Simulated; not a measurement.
# The vacancy V_C (site 1) in SiC (P6_3mc) at charge +1, part 2 of 2

Wanted: the geometry of V_C (site 1) at charge +1 in SiC (P6_3mc), and the states that it brings. We take a cell of 108 host atoms with 1 C taken out.

Plane-wave PAW DFT, r2SCAN; relaxation and single points of a defect supercell at fixed charge in a uniform background.

So far: Set-up; Relaxing the atoms, r2SCAN.

### Step 2. Relaxing the atoms, r2SCAN (continued)

Level of this step: plane-wave PAW DFT, r2SCAN; relaxation of all atoms of a defect supercell at fixed charge in a uniform background; PAW set soft_1.

Relaxation path:

```
step  energy less that of the first step (eV)  largest force component (eV/Å)
   1                                   0.0000                          1.9437
   2                                  -2.2185                          1.0364
   3                                  -2.9580                          0.1391
   4                                  -2.9240                          0.4975
   5                                  -2.9693                          0.0443
   6                                  -2.9704                          0.0452
   7                                  -2.9696                          0.1376
   8                                  -2.9718                          0.0169
   9                                  -2.9727                          0.0379
  10                                  -2.9730                          0.0129
```

Relaxation steps 4, 7 were tried and not accepted.

The atoms that moved most (Å, from the sites as typed, ahead of the random displacement, the mean shift of all atoms taken out):

```
 atom      dx      dy      dz  length
 Si53  -0.080  -0.097  -0.027   0.128
Si100   0.036   0.113   0.003   0.118
 Si51   0.006   0.018   0.116   0.118
 Si88   0.071  -0.050  -0.036   0.094
  C11  -0.020  -0.038  -0.001   0.043
 C106   0.021   0.035   0.004   0.041
 Si84   0.007   0.002   0.020   0.022
 Si41  -0.016  -0.011  -0.010   0.022
```

The largest force component ends at 0.0129 eV/Å, within the tolerance of 0.02 eV/Å. The energy fell by 2.97 eV, counted from the randomly displaced start.

Neighbours of the ideal centre at the end:

```
 atom  distance (Å)
 Si88         2.037
Si100         2.048
 Si53         2.062
 Si51         2.063
  C94         3.156
  C45         3.156
  C47         3.162
  C57         3.165
  C91         3.168
 C103         3.172
  C23         3.172
  C92         3.178
  C70         3.179
  C56         3.194
 C106         3.213
  C11         3.214
```

### Step 3. Levels and charges at this geometry

Defect states can disperse in a cell of this size, so the energy is taken again at a 2×2×2 shifted mesh, on the relaxed structure. This run also reports how far each state near the gap is spread, and the spin density at the nuclei.

The sampling is now a 2×2×2 shifted mesh.

Input file qp1_M1.point/input.yaml:

```yaml
crystal:
  checkpoint: "../qp1_M1.relax.run"
  host: checkpoint
total_charge: 1
basis:
  ecutwfc: 500
  xc_grid: 2
hamiltonian:
  xc: r2scan
  pseudopotentials: { kind: paw, paw: { folder: soft_1 } }
kpoints:
  mp_grid: { grid: [2, 2, 2], shift: [0.5, 0.5, 0.5] }
magnetization:
  spin_polarized: true
  initial_magnetization: 1
  spin_locking: { lock_magnetization: hard }
scf:
  occupations: { method: fermi_dirac, width: 0.01 }
  max_iter: 80
output:
  forces: true
  eigenvalues: true
  charged_corrections:
    epsilon: [7.09, 7.09, 7.35]
    static_epsilon: [10.43, 10.43, 10.95]
    defect_position: [0.555556, 0.444444, 0.541528]
  eigenstates: { localisation: true }
  populations: true
  efg: {}
checkpoint:
  read: "../qp1_M1.relax.run"
  write: "../qp1_M1.point.run"
  compress: false
  write_wavefunctions: false
  write_every: 100000
```

Launch:

```bash
dft run input.yaml --threads 4 --pin off --max-ram 15073MiB --backend cpu --events-out ev --progress --plain --runs-dir out
```

Numbers of over 12 decimals in the logs are rounded to 6 here.

The program printed:

```text
[...]
crystal.checkpoint: the structure is that of <dir>, a `relax` run, at its step 10: its result, under r2scan at a charge of 1 e; 107 atoms read, 0 with a starting moment; crystal.structure_sha256 for this input is
[...]
Crystal: 107 atoms, lattice volume = 1219.587 Å³
Basis set: ecut = 500 eV, 30975 PW (Γ), exchange–correlation on 144×144×240 points (8 copies of the dense FFT grid, shifted against one another)
Bands: 321, of which v1, the nominal top of the filled ones, is band 214 counted from 1 (213 counted from 0)
Symmetry: 1 space group operations
[...]
k-points: 4 of 8 (time reversal used)
[...]
Stability of the state it starts from, as read at its close in the collinear treatment: not read, because the mixer in use, unlike msr1, does not test its closes by its own steps (another_mixer); its run was given moments
Starting moments: Σ|m| = 1 μB on 107 of 107 sites; this step starts from the density that it was given
[...]
SCF iter  14: F=-47879.336908 eV  HF=-47879.336908 eV  |F-HF|=4.47e-9  |Δ(HF+E_count)|=   1.47e-8  Δρ=6.08e-7 (↑6.08e-7 ↓5.20e-7)  dr2=2.08e-8  dr2_τ=2.68e-11  dr2_m=3.64e-10  M=1.000 μB ∫|m|=1.127 μB  ethr=1.17e-11  ⟨swp⟩=4.2  Hψ=7791  notcnv=0
SCF 1 converged in 14 iterations: F = -47879.336908 eV  dr2 = 2.08e-8
[...]
this state was not tested for a lower state beside it, because the mixer in use, unlike msr1, does not test its closes by its own steps (another_mixer; see scf.mixing.algorithm and scf.lower_state_search)
SCF converged after 14 iterations
Magnetization: 1.0000 μB (214.0000 up, 213.0000 down)
Absolute magnetization: 1.1307 μB (∫|ρ↑−ρ↓|, with the PAW one-centre terms)
[...]
Per-site moments (μB) at R_I (Å): [(9.289888283730163e-5, 0.798451), (0.00144869, 0.797381), (0.00032971, 0.797498), [... 104 left out ...]
Free energy (F): -47879.336908 eV
[...]
Internal energy: -47879.336890 eV  (E = F + TS)
E sigma→0 (E₀):  -47879.336899 eV
Entropy (-TS):   -0.000018 eV (-0.000 meV/atom)
Fermi energy:    10.124147 (↑ 10.130558, ↓ 9.197082) eV
[...]
--- Forces (eV/Å), atoms counted from 1 ---
  atom   1  Si     0.05537750    -0.00557973     0.05965059
  atom   2  Si    -0.00532486     0.03811796    -0.04393514
  [... 42 atoms left out ...]
  atom  45  C     -0.02682528    -0.10523827     0.05125862
  [... 1 atom left out ...]
  atom  47  C      0.01447786    -0.06026773    -0.01114793
  [... 3 atoms left out ...]
  atom  51  Si     0.08558756     0.27588475     0.04248148
  [... 1 atom left out ...]
  atom  53  Si    -0.07838108     0.30258156    -0.51066560
  [... 3 atoms left out ...]
  atom  57  C     -0.17904829     0.05289244     0.19021444
  [... 30 atoms left out ...]
  atom  88  Si    -0.03894409    -0.11103974    -0.22684756
  [... 2 atoms left out ...]
  atom  91  C      0.15891723    -0.07821127    -0.09350589
  [... 2 atoms left out ...]
  atom  94  C     -0.00584935     0.03697384    -0.01641695
  [... 5 atoms left out ...]
  atom 100  Si    -0.42828800     0.00244641    -0.15114751
  [... 2 atoms left out ...]
  atom 103  C      0.07847332    -0.02777356     0.11766161
  [... 4 atoms left out ...]
  max |Σ_I F_I| component: 1.22e-1 eV/Å
--- PAW observables at the nuclei: V_zz in 10²¹ V/m², potentials from the cell's mean, atoms counted from 1 ---
  [... 88 lines on atoms farther from the defect left out ...]
  atom  45  C  V_zz =    +0.602386   η = 0.5220   by run symmetry: allowed
            electrostatic potential = -416.464676 V   contact ρ = 865.825451 e/Å³   contact ρ_s (e/Å³): all electrons +0.035070, valence +0.036781
  [... 2 lines on atoms farther from the defect left out ...]
  atom  47  C  V_zz =    +0.620107   η = 0.5325   by run symmetry: allowed
[...]
atom  51  Si V_zz =    +5.479349   η = 0.0740   by run symmetry: allowed
[...]
atom  53  Si V_zz =    +4.032319   η = 0.2720   by run symmetry: allowed
[...]
atom  57  C  V_zz =    +0.447231   η = 0.8075   by run symmetry: allowed
[...]
atom  88  Si V_zz =    +6.183331   η = 0.0739   by run symmetry: allowed
[...]
atom  91  C  V_zz =    +0.628961   η = 0.2819   by run symmetry: allowed
[...]
atom  94  C  V_zz =    +0.757386   η = 0.4277   by run symmetry: allowed
[...]
atom 100  Si V_zz =    +4.985169   η = 0.2008   by run symmetry: allowed
[...]
atom 103  C  V_zz =    +0.780108   η = 0.2465   by run symmetry: allowed
[...]
F Makov-Payne    = n/a  (the rows are of the electrons' constant alone; dft place-levels tells what screens the charge)
[...]
--- Band table (eV; the first three rows and the last of 8) ---
[...]
[... further k-points left out ...]
--- Löwdin populations: 107 sites ---
  site symbol       q [e]    m [muB]
     0     Si      2.9831     0.0002
     1     Si      2.9828     0.0053
  [... 42 atoms left out ...]
    44      C      4.8917     0.0021
  [... 1 atom left out ...]
    46      C      4.8938     0.0068
  [... 3 atoms left out ...]
    50     Si      3.2158     0.2206
  [... 1 atom left out ...]
    52     Si      3.2546     0.2834
  [... 3 atoms left out ...]
    56      C      4.8932     0.0091
  [... 30 atoms left out ...]
    87     Si      3.1931     0.0591
  [... 2 atoms left out ...]
    90      C      4.9036     0.0032
  [... 2 atoms left out ...]
    93      C      4.8925     0.0003
  [... 5 atoms left out ...]
    99     Si      3.2297     0.1926
  [... 2 atoms left out ...]
   102      C      4.9008     0.0018
  [... 4 atoms left out ...]
  spilling = 0.009766 (of n_electrons = 427.000000)
```

Elapsed: 8.9 min, on 4 threads of Arm Neoverse V2, shared host; peak memory 9.7 GiB; 33 min of CPU time.

Under r2SCAN at a 2×2×2 shifted mesh the largest force component on this structure is 0.51 eV/Å, so it isn't at rest in these settings.

States next to the filling edge at the first k-point, on the run's own zero (eigenstates.tsv). The participation number counts the atoms that a state is spread over, of 107; bands count from 0.

```
spin  band  energy (eV)  occupation  participation  largest share on  share
down   207        7.544        1.00           70.2               C48   0.03
down   208        7.663        1.00           68.6               C22   0.03
down   209        7.730        1.00           70.6               C95   0.03
down   210        7.780        1.00           71.1              Si53   0.03
down   211        7.844        1.00           64.4              Si88   0.04
down   212        7.948        1.00           70.4               C24   0.03
down   213       10.210        0.00           10.2             Si100   0.21
down   214       10.596        0.00           12.6              Si88   0.21
down   215       10.731        0.00           12.0              Si51   0.25
down   216       11.154        0.00           97.3              Si51   0.02
down   217       11.185        0.00           97.4              Si53   0.02
  up   208        7.606        1.00           63.3               C22   0.04
  up   209        7.696        1.00           74.3              C105   0.03
  up   210        7.756        1.00           71.0               C83   0.03
  up   211        7.828        1.00           64.8               C71   0.03
  up   212        7.941        1.00           69.3               C24   0.03
  up   213        9.508        1.00            8.7              Si53   0.24
  up   214       10.224        0.00           10.3              Si51   0.25
  up   215       10.329        0.00           13.2              Si88   0.18
  up   216       11.123        0.00           97.9              Si51   0.02
  up   217       11.145        0.00           97.8              Si88   0.02
  up   218       11.356        0.00           96.1               Si4   0.02
```

Under r2SCAN at the first k-point of a 2×2×2 shifted mesh, the highest filled state is spin up, spread over 9 of 107 atoms, and the lowest empty one, 0.70 eV above it, is spin down, spread over 10 of 107 atoms.

Löwdin populations of the atoms near the centre, and their excess over far atoms of the same element, which can also hold differences between inequivalent host sites (the log counts sites from 0):

```
 atom  distance from the centre (Å)  electrons  excess
 Si88                          2.04      3.193   0.200
Si100                          2.05      3.230   0.237
 Si53                          2.06      3.255   0.262
 Si51                          2.06      3.216   0.223
  C94                          3.16      4.893  -0.025
  C45                          3.16      4.892  -0.026
  C47                          3.16      4.894  -0.024
  C57                          3.17      4.893  -0.024
```

The largest moments in the atoms' spheres: Si53 0.06, Si51 0.05, Si100 0.04, Si88 0.02, C92 0.01, C56 0.01 μB.

Contact couplings A = (2/3) μ0 ge μB gN μN ρs / (2S h), for each element's most abundant magnetic isotope:

```
 atom  isotope  distance from the centre (Å)  contact spin density (e/Å³)  A (MHz)
 Si53     29Si                          2.06                         2.27   -299.5
Si100     29Si                          2.05                         1.58   -208.3
 Si51     29Si                          2.06                         1.55   -204.1
 Si88     29Si                          2.04                        0.726    -95.6
  Si5     29Si                          4.89                        0.465    -61.3
 Si17     29Si                          4.89                        0.295    -38.8
 C106      13C                          3.21                        0.186     31.0
 Si76     29Si                          4.89                        0.230    -30.3
  C11      13C                          3.21                        0.180     30.0
  C56      13C                          3.19                        0.118     19.7
```

From the caveats of place-levels on the r2SCAN run of this state at a 2×2×2 shifted mesh, each cut to its opening words:

- charge +1 (1 μB): it parts from the run at its places by a charge that spreads by about 1.6 Å along one vector (1.4 Å or more is wide), by its potential at epsilon [7.09, 7.09, [...]
- charge +1 (1 μB): the host's ions (past the first shell or, of a walk that freed a part, those that it held) aren't shown at rest: they stand up to 0.044 Å off their sites, 0.44 [...]
- charge +1 (1 μB): flagged: stability check not made

### Step 4. Outcome

```yaml
charge: +1
total_moment: 1.00 μB, locked in the input
energy_gained_in_the_first_finished_relaxation_of_this_state_as_set_up: 2.97 eV, from the randomly displaced start
largest_displacement_from_the_ideal_sites: 0.13 Å
atoms_nearest_to_the_centre: Si 2.04, Si 2.05, Si 2.06, Si 2.06, C 3.16, C 3.16, C 3.16, C 3.17, C 3.17, C 3.17, C 3.17, C 3.18, C 3.18, C 3.19 Å
correction_by_place_levels_image_charge_and_alignment_r2scan: 0.06 eV
highest_filled_state_at_the_first_k_point: spin up, spread over 9 of 107 atoms
lowest_empty_state_at_the_first_k_point: 0.70 eV above it, spin down, spread over 10 of 107 atoms
```

At charge +1 the cell relaxes by 2.97 eV from its start (a figure that depends in part on that start) in its first finished relaxation; after the last one (r2SCAN) atoms stand up to 0.13 Å from the ideal sites; at the first k-point the highest filled state is spread over 9 of 107 atoms and the lowest empty one lies 0.70 eV above it. place-levels (r2SCAN) holds charge +1 at 1 μB, and puts (+2/+1) at 1.32 eV and (+1/0) at 1.50 eV above the valence top, with a gap of 2.36 eV. The energy fell by 2.973 eV from the randomly displaced start; against the sites as typed, Si53 ends farthest off, by 0.13 Å, once the mean shift is taken out. Against a neutral run at the same places, place-levels reads the difference in charge as wide (1.59 Å where it is widest against the cell, wide from 1.43 Å); the carrier so read can be that of either run. What this leaves open: r2SCAN makes the gap too small and tends to spread out bound carriers; force components of up to 0.51 eV/Å remain in a run at the final settings.

[Logs are printed without paths, hosts, clocks, repeated set-up lines and the standing remarks that a program may print on its own settings, such as how far it seeks lower states.]

[Hosts, paths, dates, database ids (printed as entryN), source tags and the programs' standing remarks are cut or masked in the printed files.]

[A defect's name tells the site on which it was built; relaxed atoms can leave that site.]

[For some hosts the program warned that the k-mesh of the response run may be too coarse for force constants and the static dielectric constant; such warnings are not shown here.]
